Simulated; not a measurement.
## MoS2 (P6_3/mmc): energy less the reference against volume, fitted and tested on a withheld row

The database entry behind the starting cell differs from later determinations by our own check (about 0.3 % long), so it need not match the best structure at ambient conditions.

System: MoS2 (P6_3/mmc), 4 S and 2 Mo in the cell. From the study “Phonons of MoS2 (P6_3/mmc) against volume”.

Method: DFT PBEsol+D3(BJ), scalar-relativistic, plane waves, PAW; PAW set soft_1. Settings shared by all rows: cutoff 420 eV. The PAW files were made for PBE; the program adapts parts of them to the functional of the run, but their partial waves stay those of PBE, an approximation that was not tested in this session. Only the zone centre was solved, so an instability at another wavevector cannot show here.

Each row is one cell with its response, relaxed at fixed volume as far as symmetry leaves anything free; energies are extrapolated to zero smearing, and E0 is that at rest; the axis is the Cartesian z axis of the cell; shape and atoms are relaxed in each cell where symmetry leaves them free.

Computed values, one withheld:

```tsv
volume (Å³/atom)	energy less the reference (meV/atom)
14.703	48.61
15.03	?
15.357	15.36
15.684	6.37
16.01	1.48
16.174	0.36
16.337	0.00
16.664	1.30
16.991	4.80
17.317	9.96
```

**Question.** What energy less the reference should the row at volume = 15.03 Å³/atom hold? Fit a suitable law to the other rows.

**Law.** Energy against volume follows the Birch–Murnaghan form, which is a polynomial in the Eulerian strain: third order, a cubic in t = (V/16.174)^(−2/3) − 1. In symbols, E = c0 + c1 t + c2 t² + c3 t³, with energy less the reference in meV/atom.

**Fit.** Least squares on 9 rows gives c0 = 0.3924, c1 = 110.395, c2 = 8215.87 and c3 = 19794.7.

```tsv
volume (Å³/atom)	t	computed	fit	computed − fit
14.703	0.065633	48.61	48.626	-0.016
15.357	0.03516	15.36	15.291	0.069
15.684	0.020721	6.37	6.384	-0.014
16.01	0.0068175	1.48	1.533	-0.053
16.174	0	0.36	0.392	-0.032
16.337	-0.0066627	0.00	0.016	-0.016
16.664	-0.0197	1.30	1.255	0.045
16.991	-0.032319	4.80	4.738	0.062
17.317	-0.044502	9.96	10.006	-0.046
```

The slope vanishes at t = -0.00689, so the minimum lies at V = 16.174 × (1 + t)^(−3/2) = 16.34 Å³/atom. There B = V d²E/dV² = (4/9)(1 + t)² (d²E/dt²) / V = 67.1 GPa.

**Prediction.** At volume = 15.03 Å³/atom, t = 0.05012, so the law predicts 29.056 meV/atom. The computed value is 29.18 meV/atom, 0.124 above the prediction. The row lies between fitted rows, so this is an interpolation. The miss is 2.8 times the rms residual of the fit, 0.044.

Wall times in the study that this comes from, which may hold more runs than are used here (PBEsol+D3(BJ), MoS2, 6 atoms, cutoff 420 eV), all on 8 threads of Arm Neoverse V2, shared host:

| run | k-mesh | runs | wall time |
| --- | --- | --- | --- |
| cell relaxation | 12×12×4 | 1 | 9.1 s |
| cell relaxation | 15×15×4 | 11 | 4.2 to 11 s each |
| DFPT phonons and Raman tensors | 15×15×4 | 1 | 7 min |
| DFPT phonons | 15×15×4 | 9 | 38 s to 1.9 min each |

[Logs are printed without paths, hosts, clocks, repeated set-up lines and the standing remarks that a program may print on its own settings, such as how far it seeks lower states.]

[Hosts, paths, dates, database ids (printed as entryN), source tags and the programs' standing remarks are cut or masked in the printed files.]
